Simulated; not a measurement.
# Al_Si in SiC (F-43m), charge +1, part 2 of 2

Wanted: the geometry of Al_Si at charge +1 in SiC (F-43m), and the states that it brings. We take a cell of 54 host atoms with 1 Si taken out and 1 Al put in.

Plane-wave PAW DFT, r2SCAN; relaxation and single points of a defect supercell at fixed charge in a uniform background.

So far: The starting structure; Relaxation, r2SCAN.

### Step 3. Single point on the relaxed structure

Level of this step: plane-wave PAW DFT, r2SCAN; single point of a charged defect supercell on the structure relaxed with r2SCAN; PAW set soft_1.

This run also reports how far each state near the gap is spread.

qp1.point/input.yaml

```yaml
crystal:
  checkpoint: "../qp1.relax.run"
  host: checkpoint
total_charge: 1
basis:
  ecutwfc: 500
  xc_grid: 2
hamiltonian:
  xc: r2scan
  pseudopotentials: { kind: paw, paw: { folder: soft_1 } }
kpoints:
  mp_grid: { grid: [2, 2, 2], shift: [0.5, 0.5, 0.5] }
scf:
  occupations: { method: fixed }
  max_iter: 100
output:
  forces: true
  eigenvalues: true
  charged_corrections:
    epsilon: 7.06
    static_epsilon: 10.43
    defect_position: [0.333333, 0.666667, 0.666667]
  eigenstates: { localisation: true }
  populations: true
  band_densities: [{ bands: [v1, v1] }, { bands: [c1, c1] }]
  write_density: true
  write_potential: true
  volumetric_format: npy
checkpoint:
  read: "../qp1.relax.run"
  write: "../qp1.point.run"
  compress: false
  write_wavefunctions: false
  write_every: 100000
```

Run with:

```sh
dft run input.yaml --threads 4 --pin off --max-ram 7536MiB --backend cpu --events-out ev --progress --plain --runs-dir out
```

Numbers of over 12 decimals in the logs are rounded to 6 here.

Output:

```text
[...]
crystal.checkpoint: the structure is that of <dir>, a `relax` run, at its step 5: its result, under r2scan at a charge of 1 e; 54 atoms read, 0 with a starting moment; crystal.structure_sha256 for this input is
[...]
Crystal: 54 atoms, lattice volume = 558.142 Å³
Basis set: ecut = 500 eV, 14163 PW (Γ), exchange–correlation on 144×144×144 points (8 copies of the dense FFT grid, shifted against one another)
Bands: 161, of which v1, the nominal top of the filled ones, is band 107 counted from 1 (106 counted from 0)
Symmetry: 1 space group operations
[...]
k-points: 4 of 8 (time reversal used)
[...]
Stability of the state it starts from, as read at its close in the unpolarized treatment: not read negative (Ritz values of 1 − χ₀K, real part plus size of imaginary part, from 0.96 to 1.3, by its mixing steps under no symmetry)
[...]
SCF iter   1: F=—  HF=-23974.635511 eV  |F-HF|=—  |Δ(HF+E_count)|=         —  Δρ=7.96e-7  dr2=2.75e-9  dr2_τ=7.76e-11  ethr=4.07e-12  ⟨swp⟩=3.0  Hψ=1509  notcnv=0
[...]
SCF iter   2: F=-23974.635511 eV  HF=-23974.635511 eV  |F-HF|=7.20e-10  |Δ(HF+E_count)|=   1.39e-9  Δρ=4.90e-7  dr2=1.08e-9  dr2_τ=2.94e-11  ethr=1.28e-12  ⟨swp⟩=7.0  Hψ=3042  notcnv=0
SCF 1 converged in 2 iterations: F = -23974.635511 eV  dr2 = 1.08e-9
[...]
SCF converged after 2 iterations
Free energy (F): -23974.635511 eV
[...]
Internal energy: -23974.635511 eV  (E = F + TS)
E sigma→0 (E₀):  -23974.635511 eV
Fermi energy:    9.307072 eV
[...]
--- Forces (eV/Å), atoms counted from 1 ---
  atom   1  Si    -0.00238577    -0.00064653     0.00171192
  atom   2  C     -0.00229568     0.00245864     0.00603451
  [... 15 atoms left out ...]
  atom  18  C      0.00659979    -0.00762365     0.00282540
  [... 4 atoms left out ...]
  atom  23  Si     0.00110753    -0.00076529    -0.00025619
  [... 6 atoms left out ...]
  atom  30  C     -0.00918613     0.00819359    -0.00098826
  atom  31  Si     0.00034862    -0.00205902     0.00241773
  [... 2 atoms left out ...]
  atom  34  C     -0.00113023    -0.00712321     0.00898379
  atom  35  Al     0.00757617     0.00707245     0.00765303
  atom  36  C     -0.00992592    -0.00883873    -0.00272061
  [... 10 atoms left out ...]
  atom  47  Si    -0.00364538    -0.00309833     0.00704285
  [... 3 atoms left out ...]
  atom  51  Si     0.00303300     0.00420821     0.00031516
  [... 1 atom left out ...]
  atom  53  Si     0.00373441    -0.00858819    -0.00057520
  [... 1 atom left out ...]
  max |Σ_I F_I| component: 7.90e-3 eV/Å
--- Charged-cell corrections in eV (Makov–Payne, q = +1.000 e, ε = 7.060 of the electrons, 10.430 with the ions) ---
[...]
E_corr1          = +0.357746  (monopole, q²α_M/2εL)
  F Makov-Payne    = n/a  (the rows are of the electrons' constant alone; dft place-levels tells what screens the charge)
[...]
--- Band table (eV) ---
[...]
[... further k-points left out ...]
--- Löwdin populations: 54 sites ---
  site symbol       q [e]
     0     Si      2.9352
     1      C      4.9422
  [... 15 atoms left out ...]
    17      C      4.9620
  [... 4 atoms left out ...]
    22     Si      2.9272
  [... 6 atoms left out ...]
    29      C      4.9830
    30     Si      2.9272
  [... 2 atoms left out ...]
    33      C      4.9784
    34     Al      2.0691
    35      C      5.0251
  [... 10 atoms left out ...]
    46     Si      2.9306
  [... 3 atoms left out ...]
    50     Si      2.9311
  [... 1 atom left out ...]
    52     Si      2.9275
  [... 1 atom left out ...]
  spilling = 0.009822 (of n_electrons = 214.000000)
--- Band densities, each state counted as filled ---
  window                                       electrons  max residual (eV)  cut levels
  bands: [v1, v1]                               2.000000             1.1e-9           0
  bands: [c1, c1]                               2.000000             4.7e-5           0
```

Run time: 30 s. Hardware: 4 threads of Intel Xeon Platinum 8259CL at 2.50GHz (Skylake/Cascade Lake), shared host; peak memory 2.4 GiB; 1.9 min of CPU time.

From eigenstates.tsv, first k-point; energies on the run's zero. The participation number counts the atoms that a state is spread over, of 54; bands count from 0.

```tsv
spin	band	energy (eV)	occupation	participation	largest share on	share
both	101	8.554	2.00	33.3	C16	0.07
both	102	8.567	2.00	32.8	C28	0.07
both	103	8.708	2.00	13.6	C36	0.21
both	104	8.838	2.00	26.6	C30	0.10
both	105	8.852	2.00	26.9	C18	0.11
both	106	9.307	2.00	26.1	C30	0.10
both	107	9.330	0.00	26.1	C18	0.11
both	108	12.237	0.00	49.8	Si9	0.03
both	109	12.240	0.00	49.8	Si37	0.03
both	110	12.241	0.00	49.8	Si3	0.03
both	111	12.994	0.00	51.1	Si53	0.03
```

Löwdin populations of the atoms near the centre, and their excess over far atoms of the same element, which can also hold differences between inequivalent host sites (the log counts sites from 0):

```tsv
atom	distance from the centre (Å)	electrons	excess
Al35	0.01	2.069	-
C36	1.95	5.025	0.088
C30	1.98	4.983	0.046
C34	1.98	4.978	0.041
C18	2.00	4.962	0.025
Si53	3.07	2.928	-0.007
Si47	3.07	2.931	-0.004
Si51	3.07	2.931	-0.003
```

Smooth density of the highest filled band in the ac plane at fractional y = 0.667, through the centre, with atoms of Si and Al within 0.45 Å of it.

Values in Å⁻³, 13 rows by 16 columns, each cell a mean:
```
0.002 0.002 0.001 0.000 0.001 0.002 0.004 0.004 0.002 0.001 0.001 0.001 0.001 0.001 0.001 0.001
0.006 0.007 0.004 0.001 0.004 0.007 0.009 0.013 0.005 0.001 0.003 0.004 0.006 0.003 0.001 0.003
0.014 0.011 0.012 0.006 0.006 0.028 0.045 0.019 0.012 0.005 0.006 0.018 0.012 0.010 0.005 0.005
0.011 0.010 0.004 0.008 0.003 0.014 0.057 0.046 0.007 0.004 0.004 0.021 0.020 0.005 0.006 0.003
0.002 0.003 0.001 0.002 0.003 0.001 0.009 0.018 0.008 0.001 0.001 0.003 0.007 0.003 0.001 0.001
0.002 0.002 0.001 0.001 0.002 0.008 0.013 0.007 0.002 0.001 0.001 0.003 0.002 0.001 0.000 0.000
0.003 0.004 0.003 0.001 0.001 0.005 0.018 0.020 0.007 0.001 0.001 0.004 0.005 0.003 0.001 0.001
0.004 0.006 0.002 0.001 0.001 0.006 0.015 0.012 0.005 0.002 0.002 0.007 0.006 0.002 0.001 0.001
0.001 0.003 0.001 0.000 0.001 0.002 0.009 0.011 0.004 0.001 0.001 0.002 0.004 0.002 0.000 0.000
0.001 0.001 0.001 0.000 0.001 0.004 0.007 0.004 0.002 0.001 0.001 0.003 0.003 0.001 0.000 0.000
0.002 0.004 0.003 0.001 0.001 0.005 0.011 0.013 0.004 0.001 0.002 0.007 0.009 0.004 0.001 0.001
0.006 0.007 0.004 0.002 0.002 0.012 0.023 0.013 0.006 0.002 0.003 0.010 0.010 0.005 0.002 0.001
0.003 0.005 0.002 0.001 0.001 0.005 0.019 0.016 0.003 0.001 0.001 0.005 0.007 0.002 0.001 0.001
```
Columns run along a (9.2 Å), rows up along c (9.2 Å). Atoms in or near the plane, at fractional coordinates: Si at (0.00, 0.00), Si at (0.00, 0.33), Si at (0.00, 0.67), Si at (0.33, 0.00), Si at (0.33, 0.33), Al at (0.33, 0.67), Si at (0.67, 0.00), Si at (0.67, 0.33), Si at (0.66, 0.67).

Smooth density of the lowest empty band in the ac plane at fractional y = 0.667, through the centre, with atoms of Si and Al within 0.45 Å of it.

Ten steps, logarithmic in the rise over the least value, from '_' (0.01 × 1e-2 Å⁻³) to '@' (4.62 × 1e-2 Å⁻³), each cell a mean:
```
--::....::--::..::::::::--------....::::::======--::
**++--......__..==++++--::....__..====--::......::==
****++==--::__..==****++==::____--++**++==::____--++
********++==::..--++****++==::..--++****++==::..--++
++**##%%%%##++::::--++####**==::::==++**####++--::==
==--##@@@@@@##==....--++####**++::----==##%%##**--::
::..++%%@@@@%%++......--**####**--::....++##%%##++::
....==**%%%%##++......::--++**++--....__::++**##**--
::::::==++**++==::::::::::::----::::::....::======::
====::..::------++****++--........--==--..__......::
++++==::..__..==**%%%%##++--..__::==++++--..______::
==++++==::....--**%%@@%%##==::__..--++++++--..____::
--++++++==--..::++##%%@@##++==..__::==++**++==::__..
..::==****++==..--==**######**==......--++****==::__
____::++****++--....::==######**--......==****++==..
..__..--++++++--....::==**####**==::....::==++++==..
::......::----::::::::--==++++++------::....----::..
====::..______::==++++::::----::::++**++--..______::
==++==--..____::++****++--..____--**####++--..____::
==++++==--..__..==**####++--..__--**####**==--..__::
--++****++--::__::==**##**++--..::==**####**++==::..
..::==****++==::__..--**####++--..::--==##%%%%##==..
....::==****++--..__..==**##**++::..__::**%%%%%%**--
::....::==++++--....::--++****++--....::==**####**--
```
Columns run along a (9.2 Å), rows up along c (9.2 Å). Atoms in or near the plane, at fractional coordinates: Si at (0.00, 0.00), Si at (0.00, 0.33), Si at (0.00, 0.67), Si at (0.33, 0.00), Si at (0.33, 0.33), Al at (0.33, 0.67), Si at (0.67, 0.00), Si at (0.67, 0.33), Si at (0.66, 0.67).

Valence density in the ac plane at fractional y = 0.667, through the centre, with atoms of Si and Al within 0.45 Å of it. It is the smooth field of the valence electrons, not physical close to the nuclei.

Ten even steps from '0' (0.57 × 1e-1 e/Å³) to '9' (9.69 × 1e-1 e/Å³), each cell a mean:
```
11221122111221222112211221
33321001233310012333210012
56531001256521001356410002
47752000247752101367631012
47974211247985312369964212
57986311136897532368986422
36765420014666641257776531
13443220001333431024444431
11221110000111122112221221
33320000111100012333210012
46531000133210001356410002
46752101235531001367631001
47985311247864212369964212
47998632357997532368986422
35777652146777641247776531
12444442114544441024444431
11221122112322222112221221
33321001233210012333210012
46531001256421001356410002
47752101257742101357631001
47985311258974212369964212
47998642358997532368986422
35777652146777641257776531
12444442013444441024444431
```
Columns run along a (9.2 Å), rows up along c (9.2 Å). Atoms in or near the plane, at fractional coordinates: Si at (0.00, 0.00), Si at (0.00, 0.33), Si at (0.00, 0.67), Si at (0.33, 0.00), Si at (0.33, 0.33), Al at (0.33, 0.67), Si at (0.67, 0.00), Si at (0.67, 0.33), Si at (0.66, 0.67).

From the caveats of place-levels on the r2SCAN run of this state at a 2×2×2 shifted mesh, each cut to its opening words:

- charge +1: it parts from the run at its places by a charge that spreads by about 2.5 Å along one vector (1.3 Å or more is wide), by its potential at epsilon 7.06, taken [...]
- charge +1: a band-filling correction moves a carrier to the host's band edge, which changes its energy by -0.144 eV
- charge +1: the far atoms show a dipole or second moment of the defect's charge, for which the correction takes or leaves out 0.084 eV: further moments aren't read, and [...]
- charge +1: filled levels lie above empty ones at the fixed electron count

### Step 4. What came out

```yaml
charge: +1
total_moment: none, the run has no spin polarisation
energy_gained_in_the_first_finished_relaxation_of_this_state_as_set_up: 2.32 eV, from the randomly displaced start
largest_displacement_from_the_ideal_sites: 0.11 Å
neighbours_of_al35: C 1.94, C 1.98, C 1.98, C 2.00, Si 3.06, Si 3.07, Si 3.07, Si 3.07, Si 3.07, Si 3.08, Si 3.08, Si 3.08, Si 3.08, Si 3.09 Å
move_of_al35_off_its_site: 0.02 Å
states_at_the_filling_edge: highest filled above lowest empty
```

**Reading.** At charge +1 the cell relaxes by 2.32 eV from its start (a figure that depends in part on that start) in its first finished relaxation; after the last one (r2SCAN) atoms stand up to 0.11 Å from the ideal sites. place-levels (r2SCAN) holds charge +1 at 0 μB (lowest) and 2 μB (0.07 eV over the lowest), and puts (+1/0) at -0.03 eV (with band filling) above the valence top, with a gap of 1.71 eV. The energy fell by 2.318 eV from the randomly displaced start; against the sites as typed, C18 ends farthest off, by 0.11 Å, once the mean shift is taken out. Against a neutral run at the same places, place-levels reads the difference in charge as wide (2.54 Å where it is widest against the cell, wide from 1.31 Å); the carrier so read can be that of either run. Under r2SCAN at a 2×2×2 shifted mesh, the highest filled level lies above the lowest empty one, over k-points or spin channels, which fixed occupations don't describe. Under r2SCAN at a 2×2×2 shifted mesh, the place-levels run that reads this state adds a band-filling term of -0.14 eV, which it does where it finds carriers beyond a band edge of the host. What this leaves open: r2SCAN makes the gap too small and tends to spread out bound carriers.

[Logs are printed without paths, hosts, clocks, repeated set-up lines and the standing remarks that a program may print on its own settings, such as how far it seeks lower states.]

[Hosts, paths, dates, database ids (printed as entryN), source tags and the programs' standing remarks are cut or masked in the printed files.]

[A defect's name tells the site on which it was built; relaxed atoms can leave that site.]

[For some hosts the program warned that the k-mesh of the response run may be too coarse for force constants and the static dielectric constant; such warnings are not shown here.]
